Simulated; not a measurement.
# Computing U for Gd in GdAgGe

Wanted: U for Gd in GdAgGe without fitting to experiment.

Main program and level: unnamed code; functionals named at each step; plane waves, U on orthogonalised atomic orbitals unless named otherwise, collinear spin, no spin–orbit coupling.

## (1) Set-up

It takes space group P-62m (No. 189, hexagonal). Conventional cell: a = 7.165 Å, b = 7.165 Å, c = 4.234 Å, α = 90.00°, β = 90.00°, γ = 120.00°. Nearest to Gd lie 5 Ge at 2.99 to 3.02 Å and 2 Ag at 3.20 Å. Nearest to Ag lie 4 Ge at 2.74 to 2.77 Å and 2 Ag at 3.09 Å and 2 Gd at 3.20 Å. Nearest to Ge lie 3 Ag at 2.74 Å and 6 Gd at 3.02 Å. Nearest to Ge lie 6 Ag at 2.77 Å and 3 Gd at 2.99 Å. Farther neighbours are not listed.

## (2) The magnetic state

The response depends on the magnetic state, so a state is chosen first, with a typed U.

2 starts were run under PBE with U = 6.12 eV on Gd f, ortho-atomic projectors; the lowest per atom is taken, and its run is shown. Energies are taken at zero occupation width.

input.yaml

```yaml
crystal:
  lattice:
    - [7.1654, 0.0, 0.0]
    - [-3.5827, 6.205418428, 0.0]
    - [0.0, 0.0, 4.2341]
  atoms:
    - { symbol: Gd, position: [0.41674, 0.0, 0.0], spin: 7.0 }
    - { symbol: Gd, position: [0.58326, 0.58326, 0.0], spin: 7.0 }
    - { symbol: Gd, position: [0.0, 0.41674, 0.0], spin: -7.0 }
    - { symbol: Ag, position: [0.75131, 0.0, 0.5] }
    - { symbol: Ag, position: [0.24869, 0.24869, 0.5] }
    - { symbol: Ag, position: [0.0, 0.75131, 0.5] }
    - { symbol: Ge, position: [0.666666667, 0.333333333, 0.5] }
    - { symbol: Ge, position: [0.333333333, 0.666666667, 0.5] }
    - { symbol: Ge, position: [0.0, 0.0, 0.0] }
magnetization:
  spin_polarized: true
kpoints:
  mp_grid: { grid: [5, 5, 7] }
hamiltonian:
  xc: pbe
  hubbard:
    sites: [{ species: Gd, l: f, u_eff: 6.12 }]
    projectors: ortho-atomic
scf:
  occupations: { method: fermi_dirac, width: 0.1 }
output:
  eigenvalues: true
  write_density: true
  write_potential: true
  elf: true
  volumetric_format: npy
```

Command:

```bash
> dft run input.yaml --threads 8 --pin off --max-ram 14336MiB --backend cpu --events-out ev --progress --plain --runs-dir out
```

Numbers of over 12 decimals in the logs are rounded to 6 here.

Log:

```text
Engine: dft, aarch64-unknown-linux-gnu
Pseudopotentials: kind: paw
Pseudopotential: Gd, paw, valence charge 18, recommended cutoff 420 eV (normal), Gd.paw
Pseudopotential: Ag, paw, valence charge 19, recommended cutoff 420 eV (normal), Ag.paw
Pseudopotential: Ge, paw, valence charge 14, recommended cutoff 420 eV (normal), Ge.paw
Functional definition: PBE
  parameter kappa = 0.804
  parameter beta = 0.066725
  exchange = pbe_x(kappa = kappa, mu = beta*pi^2/3)
  correlation = pbe_c(beta = beta)
Crystal: 9 atoms, lattice volume = 188.266 Å³
Basis set: ecut = 420 eV, 3645 PW (Γ)
Bands: 105, of which v1, the nominal top of the filled ones, is band 77 counted from 1 (76 counted from 0)
Symmetry: 4 space group operations
Space group: Amm2 (ITA 38), of the structure as read, at distance tolerance 5.7e-5 Å
Magnetic group: BNS 38.187 (UNI 285), of the structure as read, at distance tolerance 5.7e-5 Å
k-points: 36 of 175 (time reversal used)
Non-local potential: Gd, projectors of the file, l = 0: 3, l = 1: 2, l = 2: 2, l = 3: 3
Non-local potential: Ag, projectors of the file, l = 0: 3, l = 1: 2, l = 2: 2, l = 3: 1
Non-local potential: Ge, projectors of the file, l = 0: 2, l = 1: 2, l = 2: 3, l = 3: 1
PAW form: soft (Blöchl's): semilocal exchange-correlation on the pseudo side does not see the compensation charge
PAW one-centre angular grid: Gd, 590 points (default); XC on 64 Gauss nodes
PAW one-centre angular grid: Ag, 590 points (default); XC on 64 Gauss nodes
PAW one-centre angular grid: Ge, 590 points (default); XC on 64 Gauss nodes
[...]
Spin contamination: 7.1578 ħ² per cell (⟨S²⟩ above its minimum at these occupations)
Per-site moments (μB) at R_I (Å): [(7.087398, 1.231770), (7.087398, 1.231770), (-7.117093, 1.231770), (-0.00816596, 1.131276), (-0.00816596, 1.131276), (-0.00546481, 1.131276), (-0.021073, 1.131276), (-0.021073, 1.131276), (-0.013067, 1.141462)]
Free energy (F): -63658.582195 eV
Harris-Foulkes:  -63658.582195 eV  (|F-HF|=5.58e-8)
Internal energy: -63658.530721 eV  (E = F + TS)
E sigma→0 (E₀):  -63658.556458 eV
Entropy (-TS):   -0.051475 eV (-5.719 meV/atom)
Fermi energy:    14.661261 eV
--- Per-component energies (eV) ---
  E_band       = -1097.145421
  E_kinetic    = 3136.333040
  E_local      = -19489.100907  (includes V_loc(G=0)·N_el)
  E_nonlocal   = 2341.683623
  E_hartree    = 8558.328544
  E_xc         = -1490.804000
  E_vxc        = -1670.140876  (∫ρ·V_xc dr)
  E_hubbard    = 0.264958  (on-site DFT+U / exact-exchange correction)
  E_vhub       = -63.871747  (the Hubbard potential's part of the band-sum identity)
  E_paw        = -37102.060311  (= ΣΔE_a)
  E_vpaw       = -2468.712905  (= ΣTr[D̂ρ^β])
  E_aug_tail   = 0.001720  (compensation charges beyond the density's cutoff)
  E_ewald      = -19613.177387
  E_smearing   = -0.051475  (= −TS)
  E_closure    = -0.000000  (closes the sum)
  Σ components = -63658.582195   (vs F -63658.582195, Δ=0.00e0)
--- Band table (eV; the first three rows and the last of 72) ---
  k-point 0 ↑: bands = [... 73 lower, 11.8261, 11.9341, 13.2970, 14.0882, 14.3659, 14.6112, 14.8005, 15.3028, ... 24 higher]
  k-point 1 ↑: bands = [... 73 lower, 11.9848, 12.1050, 12.9373, 13.3132, 14.3649, 14.4060, 14.4847, 15.1748, ... 24 higher]
  k-point 2 ↑: bands = [... 73 lower, 11.5914, 12.5386, 12.6774, 12.9006, 13.3709, 13.7846, 13.8043, 15.4457, ... 24 higher]
  k-point 35 ↓: bands = [... 73 lower, 15.7555, 16.0959, 16.1512, 16.6461, 17.0278, 17.0827, 17.3234, 17.4070, ... 24 higher]
Occupation matrices written to <dir>
[key lines of the parts left out:]
SCF converged after 17 iterations (10 of them in the search for the orbital order of the open f shells)
Magnetization: 7.0738 μB (80.0369 up, 72.9631 down)
```

The job ended after 2.1 min (8 threads of Arm Neoverse N1, shared host; peak memory 2 GiB; 16 min of CPU time).

In the SCF lines HF is the Harris–Foulkes energy and dr2 the Hartree energy of the density residual, in eV; the loop may stop once dr2 is under the threshold and the program's other checks hold. Hψ counts applications of the Hamiltonian.

| start | atoms | final state | energy (meV an atom) |
| --- | --- | --- | --- |
| parallel +++ | 9 | ferromagnetic | 3.7 |
| uncompensated ++− | 9 | ferrimagnetic | 0.0 |

Spin moment in the sphere by atom:

| atom | spin moment in the sphere (μB) |
| --- | --- |
| Gd1 | 7.09 |
| Gd2 | 7.09 |
| Gd3 | -7.12 |
| Ag4 | -0.01 |
| Ag5 | -0.01 |
| Ag6 | -0.01 |
| Ge7 | -0.02 |
| Ge8 | -0.02 |
| Ge9 | -0.01 |

Spin density of the uncompensated ++− start:

Spin density in the ac plane at fractional y = 0.000, with atoms of Gd and Ag and Ge within 0.2 Å of it.

Values in units of 1e0 e/Å³, 6 rows by 16 columns, each cell a mean:
```
0.0 0.0 0.0 0.0 0.1 1.0 5.0 4.2 0.5 0.0 0.0 0.0 0.0 0.0 0.0 0.0
0.0 0.0 0.0 0.0 0.0 0.0 0.1 0.1 0.0 0.0 0.0 0.0 0.0 0.0 0.0 0.0
0.0 0.0 0.0 0.0 0.0 0.0 0.0 0.0 0.0 0.0 0.0 0.0 0.0 0.0 0.0 0.0
0.0 0.0 0.0 0.0 0.0 0.0 0.0 0.0 0.0 0.0 0.0 0.0 0.0 0.0 0.0 0.0
0.0 0.0 0.0 0.0 0.0 0.1 0.3 0.3 0.0 0.0 0.0 0.0 0.0 0.0 0.0 0.0
0.0 0.0 0.0 0.0 0.1 1.7 8.1 6.8 0.8 0.0 0.0 0.0 0.0 0.0 0.0 0.0
```
Columns run along a (7.2 Å), rows up along c (4.2 Å). Atoms in or near the plane, at fractional coordinates: Gd at (0.42, 0.00), Ag at (0.75, 0.50), Ge at (0.00, 0.00).

## (3) PBE

A run without U, to see what the plain functional makes of this start.

input.yaml

```yaml
crystal:
  lattice:
    - [7.1654, 0.0, 0.0]
    - [-3.5827, 6.205418428, 0.0]
    - [0.0, 0.0, 4.2341]
  atoms:
    - { symbol: Gd, position: [0.41674, 0.0, 0.0], spin: 7.8 }
    - { symbol: Gd, position: [0.58326, 0.58326, 0.0], spin: 7.8 }
    - { symbol: Gd, position: [0.0, 0.41674, 0.0], spin: -7.8 }
    - { symbol: Ag, position: [0.75131, 0.0, 0.5] }
    - { symbol: Ag, position: [0.24869, 0.24869, 0.5] }
    - { symbol: Ag, position: [0.0, 0.75131, 0.5] }
    - { symbol: Ge, position: [0.666666667, 0.333333333, 0.5] }
    - { symbol: Ge, position: [0.333333333, 0.666666667, 0.5] }
    - { symbol: Ge, position: [0.0, 0.0, 0.0] }
magnetization:
  spin_polarized: true
kpoints:
  mp_grid: { grid: [5, 5, 8] }
hamiltonian:
  xc: pbe
scf:
  occupations: { method: fermi_dirac, width: 0.1 }
output:
  eigenvalues: true
```

Log:

```text
Warning: where an SCF of this run starts from atoms to list the orders of its open shells, Gd (sites 0, 1, from 0) starts with 6.64 μB on its 4f shell and 0.64 μB on its 5d shell, in the place of the 7.80 μB that the deck gives it: its open shells can hold no more by Hund's first rule. To start from spheres of the given moment, type scf.initial_density.shell_occupations: []
[...]
Crystal: 9 atoms, lattice volume = 188.266 Å³
Basis set: ecut = 420 eV, 3645 PW (Γ)
Bands: 106, of which v1, the nominal top of the filled ones, is band 77 counted from 1 (76 counted from 0)
Symmetry: 4 space group operations
[...]
k-points: 45 of 200 (time reversal used)
[...]
Starting moments: Σ|m| = 23.4 μB on 3 of 9 sites
[...]
SCF iter   1: F=—  HF=-63671.601863 eV  |F-HF|=—  |Δ(HF+E_count)|=         —  Δρ=8.83e-2 (↑8.82e-2 ↓8.83e-2)  dr2=1.09e2  dr2_m=1.08e-1  M=7.024 μB ∫|m|=21.383 μB  β_m=0.30  ethr=3.10e-3  ⟨swp⟩=5.0  Hψ=29270  notcnv=0  defer=355
[...]
SCF iter  13: F=-63659.166094 eV  HF=-63659.166094 eV  |F-HF|=7.38e-8  |Δ(HF+E_count)|=   2.26e-8  Δρ=2.74e-6 (↑2.59e-6 ↓2.74e-6)  dr2=6.33e-8  dr2_m=5.87e-10  M=7.027 μB ∫|m|=21.483 μB  ethr=6.54e-11  ⟨swp⟩=9.9  Hψ=37094  notcnv=0
SCF 1 converged in 13 iterations: F = -63659.166094 eV  dr2 = 6.33e-8
[...]
SCF converged after 13 iterations
Magnetization: 7.0271 μB (80.0135 up, 72.9865 down)
Absolute magnetization: 21.4902 μB (∫|ρ↑−ρ↓|, with the PAW one-centre terms)
[...]
Per-site moments (μB) at R_I (Å): [(6.966331, 1.231770), (6.966331, 1.231770), (-6.978754, 1.231770), (-0.00376723, 1.131276), (-0.00376723, 1.131276), (-0.00318493, 1.131276), (-0.015218, 1.131276), (-0.015218, 1.131276), (-0.00946541, 1.141462)]
Free energy (F): -63659.166094 eV
[...]
Internal energy: -63659.086721 eV  (E = F + TS)
E sigma→0 (E₀):  -63659.126407 eV
Entropy (-TS):   -0.079372 eV (-8.819 meV/atom)
Fermi energy:    14.609020 eV
[...]
--- Band table (eV; the first three rows and the last of 90) ---
  k-point 0 ↑: bands = [... 73 lower, 11.8152, 11.9212, 13.3127, 14.1129, 14.2671, 14.6349, 14.6624, 15.1308, ... 25 higher]
  k-point 1 ↑: bands = [... 73 lower, 11.9358, 12.0510, 13.1132, 13.3265, 14.4232, 14.4714, 14.5076, 14.8999, ... 25 higher]
  k-point 2 ↑: bands = [... 73 lower, 11.9136, 12.3585, 12.4945, 13.2180, 13.3728, 13.9239, 13.9727, 15.1443, ... 25 higher]
  k-point 44 ↓: bands = [... 73 lower, 15.1323, 15.1819, 15.2113, 15.2396, 15.2407, 15.2879, 15.2923, 15.3147, ... 25 higher]
```

Run time: 79 s. Hardware: 8 threads; peak memory 1.9 GiB; 10 min of CPU time.

Numbers from this step:

```
magnetization  : 7.027 μB
final state    : ferrimagnetic
largest moment : 6.979 μB
```

## (4) PBE, one cell

The cheapest recipe shifts the site in the one cell.

Changes to input.yaml since step 3:

```diff
@@ -18,5 +18,8 @@
 kpoints:
-  mp_grid: { grid: [5, 5, 8] }
+  mp_grid: { grid: [5, 5, 7] }
 hamiltonian:
   xc: pbe
+  hubbard:
+    sites: [{ species: Gd, l: f, u_eff: linear-response }]
+    projectors: ortho-atomic
 scf:
```

Log:

```text
[...]
davidson cushion auto → off  (block headroom 25 ≥ Hubbard manifold empty extent 10; pin scf.eigensolver.cushion to override)
LR-U cycle 1: input U_eff = [0.000, 0.000, 0.000] eV
Crystal: 9 atoms, lattice volume = 188.266 Å³
Basis set: ecut = 420 eV, 3645 PW (Γ)
Bands: 106, of which v1, the nominal top of the filled ones, is band 77 counted from 1 (76 counted from 0)
Symmetry: 4 space group operations
[...]
k-points: 36 of 175 (time reversal used)
[...]
Starting moments: Σ|m| = 23.4 μB on 3 of 9 sites
[...]
SCF iter   1: F=—  HF=-63667.237489 eV  |F-HF|=—  |Δ(HF+E_count)|=         —  Δρ=1.90e-1 (↑1.90e-1 ↓1.80e-1)  dr2=3.69e2  dr2_m=1.09e1  M=5.222 μB ∫|m|=16.053 μB  β_m=0.30  ethr=1.00e-1  ⟨swp⟩=5.0  Hψ=19107  notcnv=0
[...]
SCF iter  13: F=—  HF=-63659.108321 eV  |F-HF|=—  |Δ(HF+E_count)|=   5.46e-2  Δρ=8.86e-4 (↑8.02e-4 ↓8.86e-4)  dr2=2.22e-4  dr2_m=1.16e-3  M=7.032 μB ∫|m|=21.482 μB  β_m=0.30  ethr=3.67e-6  ⟨swp⟩=4.0  Hψ=16751  notcnv=0  defer=1
[...]
spin-set hold released at iteration 13 (site moments contracting): the magnetisation degrees of freedom join the quasi-Newton model from the next iteration; the mixer history was flushed
SCF iter  14: F=—  HF=-63659.136631 eV  |F-HF|=—  |Δ(HF+E_count)|=   2.83e-2  Δρ=6.30e-4 (↑5.29e-4 ↓6.30e-4)  dr2=5.15e-4  dr2_m=4.54e-4  M=7.034 μB ∫|m|=21.487 μB  β_m=0.65  ethr=1.45e-7  ⟨swp⟩=4.1  Hψ=19028  notcnv=0
[...]
SCF iter  27: F=-63659.165921 eV  HF=-63659.165921 eV  |F-HF|=7.28e-12  |Δ(HF+E_count)|=  7.28e-12  Δρ=3.83e-8 (↑2.32e-8 ↓3.83e-8)  dr2=4.59e-12  dr2_m=6.85e-13  M=7.034 μB ∫|m|=21.485 μB  ethr=3.39e-12 (applied; sched 1.00e-12)  ⟨swp⟩=2.0  Hψ=13936  notcnv=0
SCF 1 converged in 27 iterations: F = -63659.165921 eV  dr2 = 4.59e-12
[...]
Symmetry: 2 space group operations
k-points: 52 of 175 (time reversal used)
[...]
Starting moments: Σ|m| = 23.4 μB on 3 of 9 sites; this step starts from the density that it was given
[...]
SCF 2 converged in 12 iterations: F = -63659.076794 eV  dr2 = 3.02e-12
[...]
SCF 3 converged in 11 iterations: F = -63659.255066 eV  dr2 = 9.26e-12
[...]
SCF 4 converged in 11 iterations: F = -63659.076828 eV  dr2 = 9.41e-12
[...]
SCF 5 converged in 11 iterations: F = -63659.255033 eV  dr2 = 7.24e-12
LR-U cycle 1: largest |computed − input| of the U and V asked for = 4.5099 eV
LR-U result after 1 cycle(s), on one cell, whose images are shifted too, at d_alpha = 0.0125 eV:
  orbit [0, 1]: n₀ = 7.1309, χ₀ = -0.2329 eV⁻¹, χ = -0.1134 eV⁻¹, U = 4.510 eV (written back: yes)
  orbit [2]: n₀ = 7.1282, χ₀ = -0.2355 eV⁻¹, χ = -0.1142 eV⁻¹, U = 4.499 eV (written back: yes)
Signs of the perturbation — the screened responses to the two lie 0.47 % off their mean on orbit [2]
[...]
SCF 6 converged in 15 iterations: F = -63658.662676 eV  dr2 = 1.76e-8
SCF converged after 15 iterations
Magnetization: 7.0705 μB (80.0352 up, 72.9648 down)
Absolute magnetization: 21.9348 μB (∫|ρ↑−ρ↓|, with the PAW one-centre terms)
[...]
Per-site moments (μB) at R_I (Å): [(7.078659, 1.231770), (7.078659, 1.231770), (-7.106723, 1.231770), (-0.00763393, 1.131276), (-0.00763393, 1.131276), (-0.00523547, 1.131276), (-0.020725, 1.131276), (-0.020725, 1.131276), (-0.012885, 1.141462)]
Free energy (F): -63658.662676 eV
[...]
Internal energy: -63658.611336 eV  (E = F + TS)
E sigma→0 (E₀):  -63658.637006 eV
Entropy (-TS):   -0.051339 eV (-5.704 meV/atom)
Fermi energy:    14.657588 eV
[...]
--- Band table (eV; the first three rows and the last of 72) ---
  k-point 0 ↑: bands = [... 73 lower, 11.8250, 11.9325, 13.2980, 14.0899, 14.3556, 14.6146, 14.7895, 15.3079, ... 25 higher]
  k-point 1 ↑: bands = [... 73 lower, 11.9839, 12.1037, 12.9369, 13.3146, 14.3586, 14.4073, 14.4758, 15.1653, ... 25 higher]
  k-point 2 ↑: bands = [... 73 lower, 11.5917, 12.5374, 12.6762, 12.8981, 13.3726, 13.7818, 13.8052, 15.4507, ... 25 higher]
  k-point 35 ↓: bands = [... 73 lower, 15.7392, 16.0357, 16.1317, 16.5914, 16.7678, 16.8426, 16.8766, 16.9102, ... 25 higher]
Occupation matrices written to <dir>
```

It took 10 min on 8 threads; peak memory 2.7 GiB.

The response of each shell:

| site | electrons | χ₀ (1/eV) | χ (1/eV) | U (eV) |
| --- | --- | --- | --- | --- |
| Gd1 and 1 alike | 7.131 | -0.2329 | -0.1134 | 4.51 |
| Gd3 | 7.128 | -0.2355 | -0.1142 | 4.50 |

For Gd1 the on-site elements alone give 1/χ₀ − 1/χ = 4.52 eV, the inverses of the full matrices 4.49 eV, and the program reports 4.51 eV, after an interpolation towards a dense mesh that it makes on unshifted meshes and on single cells of several shells. The state, moments and gap printed next belong to the closing SCF at this U.

This step gave:

```yaml
magnetization: 7.07 μB
final_state: ferrimagnetic
largest_moment: 7.107 μB
```

U on Gd is 4.50 eV. All images of the site are shifted together here, so the value is not converged.

## (5) PBE, q-mesh 1×1×2

A mesh of wavevectors stands for a supercell in which the shifted site is farther from its images.

Changes to input.yaml since step 4:

```diff
@@ -18,3 +18,3 @@
 kpoints:
-  mp_grid: { grid: [5, 5, 7] }
+  mp_grid: { grid: [5, 5, 8] }
 hamiltonian:
@@ -24,2 +24,3 @@
     projectors: ortho-atomic
+    lr: { qmesh: [1, 1, 2] }
 scf:
```

Log:

```text
[...]
LR-U cycle 1: input U_eff = [0.000, 0.000, 0.000] eV
Crystal: 9 atoms, lattice volume = 188.266 Å³
Basis set: ecut = 420 eV, 3645 PW (Γ)
Bands: 106, of which v1, the nominal top of the filled ones, is band 77 counted from 1 (76 counted from 0)
Symmetry: 4 space group operations
[...]
k-points: 45 of 200 (time reversal used)
[...]
Starting moments: Σ|m| = 23.4 μB on 3 of 9 sites
[...]
SCF iter   1: F=—  HF=-63667.235529 eV  |F-HF|=—  |Δ(HF+E_count)|=         —  Δρ=1.91e-1 (↑1.91e-1 ↓1.81e-1)  dr2=3.73e2  dr2_m=1.08e1  M=5.209 μB ∫|m|=15.995 μB  β_m=0.30  ethr=1.00e-1  ⟨swp⟩=5.0  Hψ=23864  notcnv=0
[...]
SCF iter  25: F=-63659.166094 eV  HF=-63659.166094 eV  |F-HF|=7.28e-12  |Δ(HF+E_count)|=  7.28e-12  Δρ=1.59e-8 (↑1.26e-8 ↓1.59e-8)  dr2=3.12e-12  dr2_m=2.01e-14  M=7.027 μB ∫|m|=21.483 μB  ethr=3.39e-12 (applied; sched 1.00e-12)  ⟨swp⟩=2.0  Hψ=17420  notcnv=0
SCF 1 converged in 25 iterations: F = -63659.166094 eV  dr2 = 3.12e-12
[...]
LR-U reference ψ shed before the perturbed-orbit SCFs — 0.52 GiB of wavefunction and exchange-operator storage released
NSCF: frozen V_eff on 45 k-points
[...]
DFPT response loops at q = (0, 0, 0) (fractional): preconditioner auto → Kerker (q_TF=auto, 2.636 Å⁻¹) (partly filled bands, converged f_vac=0.000); β = 1.00, the filter's whole step (`scf.mixing.beta` (0.30) is not read by the response loops under this deck's `scf.mixing.preconditioner`; to damp them name `kerker` or `kerker_dos`, under which they read `scf.mixing.beta`, and type it under 1.00, their step now; both keys bind the ground state too); Broyden in place of MSR1
[...]
LR-U cycle 1: largest |computed − input| of the U and V asked for = 4.6807 eV
LR-U result after 1 cycle(s), on the 1×1×2 q mesh at shift [0, 0, 0]:
[...]
q = [0.0000, 0.0000, 0.0000], weight 0.5000: sites [0, 2] shifted on 65 pairs of k-points with 106 bands, 15 passes, the loops' stops and last bands leave some 4.5e-5 eV⁻¹ in χ
[...]
SCF 2 converged in 15 iterations: F = -63658.653008 eV  dr2 = 1.72e-8
SCF converged after 15 iterations
Magnetization: 7.0669 μB (80.0334 up, 72.9666 down)
Absolute magnetization: 21.9405 μB (∫|ρ↑−ρ↓|, with the PAW one-centre terms)
[...]
Per-site moments (μB) at R_I (Å): [(7.079549, 1.231770), (7.079549, 1.231770), (-7.108681, 1.231770), (-0.00787619, 1.131276), (-0.00787619, 1.131276), (-0.00523057, 1.131276), (-0.020853, 1.131276), (-0.020853, 1.131276), (-0.013214, 1.141462)]
Free energy (F): -63658.653008 eV
[...]
Internal energy: -63658.602248 eV  (E = F + TS)
E sigma→0 (E₀):  -63658.627628 eV
Entropy (-TS):   -0.050761 eV (-5.640 meV/atom)
Fermi energy:    14.674103 eV
[...]
--- Band table (eV; the first three rows and the last of 90) ---
  k-point 0 ↑: bands = [... 73 lower, 11.8256, 11.9332, 13.2964, 14.0893, 14.3564, 14.6153, 14.7920, 15.3075, ... 25 higher]
  k-point 1 ↑: bands = [... 73 lower, 11.9443, 12.0615, 13.1097, 13.3086, 14.4642, 14.4863, 14.6233, 15.0709, ... 25 higher]
  k-point 2 ↑: bands = [... 73 lower, 11.9048, 12.3652, 12.5020, 13.2407, 13.3529, 13.9465, 13.9651, 15.3751, ... 25 higher]
  k-point 44 ↓: bands = [... 73 lower, 15.7806, 16.0155, 16.1512, 16.6198, 16.8660, 16.9112, 16.9525, 16.9565, ... 25 higher]
Occupation matrices written to <dir>
```

Run time: 18 min. Hardware: 8 threads; peak memory 5.3 GiB.

Site by site:

| site | electrons | χ₀ (1/eV) | χ (1/eV) | U (eV) |
| --- | --- | --- | --- | --- |
| Gd1 and 1 alike | 7.131 | -0.2461 | -0.1144 | 4.67 |
| Gd3 | 7.129 | -0.2494 | -0.1150 | 4.68 |

For Gd1 the on-site elements alone give 1/χ₀ − 1/χ = 4.68 eV, the inverses of the full matrices 4.66 eV, and the program reports 4.67 eV, after an interpolation towards a dense mesh that it makes on unshifted meshes and on single cells of several shells. The state, moments and gap printed next belong to the closing SCF at this U.

Read from the output:

```yaml
magnetization: 7.067 μB
final_state: ferrimagnetic
largest_moment: 7.109 μB
```

U on Gd is 4.68 eV here against 4.50 eV (+4 %) in the run that differs in the way the response is sampled and in its k-mesh (PBE, one cell), at 1.7 times its CPU time.

(Continued in part 2 of 2.)

[Logs and program files are shortened in this print: banners, set-up blocks, solver, clock and traceback lines can be left out without a mark of their own.]

[Logs are printed without paths, hosts, clocks, repeated set-up lines and the standing remarks that a program may print on its own settings, such as how far it seeks lower states.]

[Hosts, paths, dates, database ids (printed as entryN), source tags and the programs' standing remarks are cut or masked in the printed files.]

[Where a cell is said to come from a database of computed structures, the database is the Materials Project.]
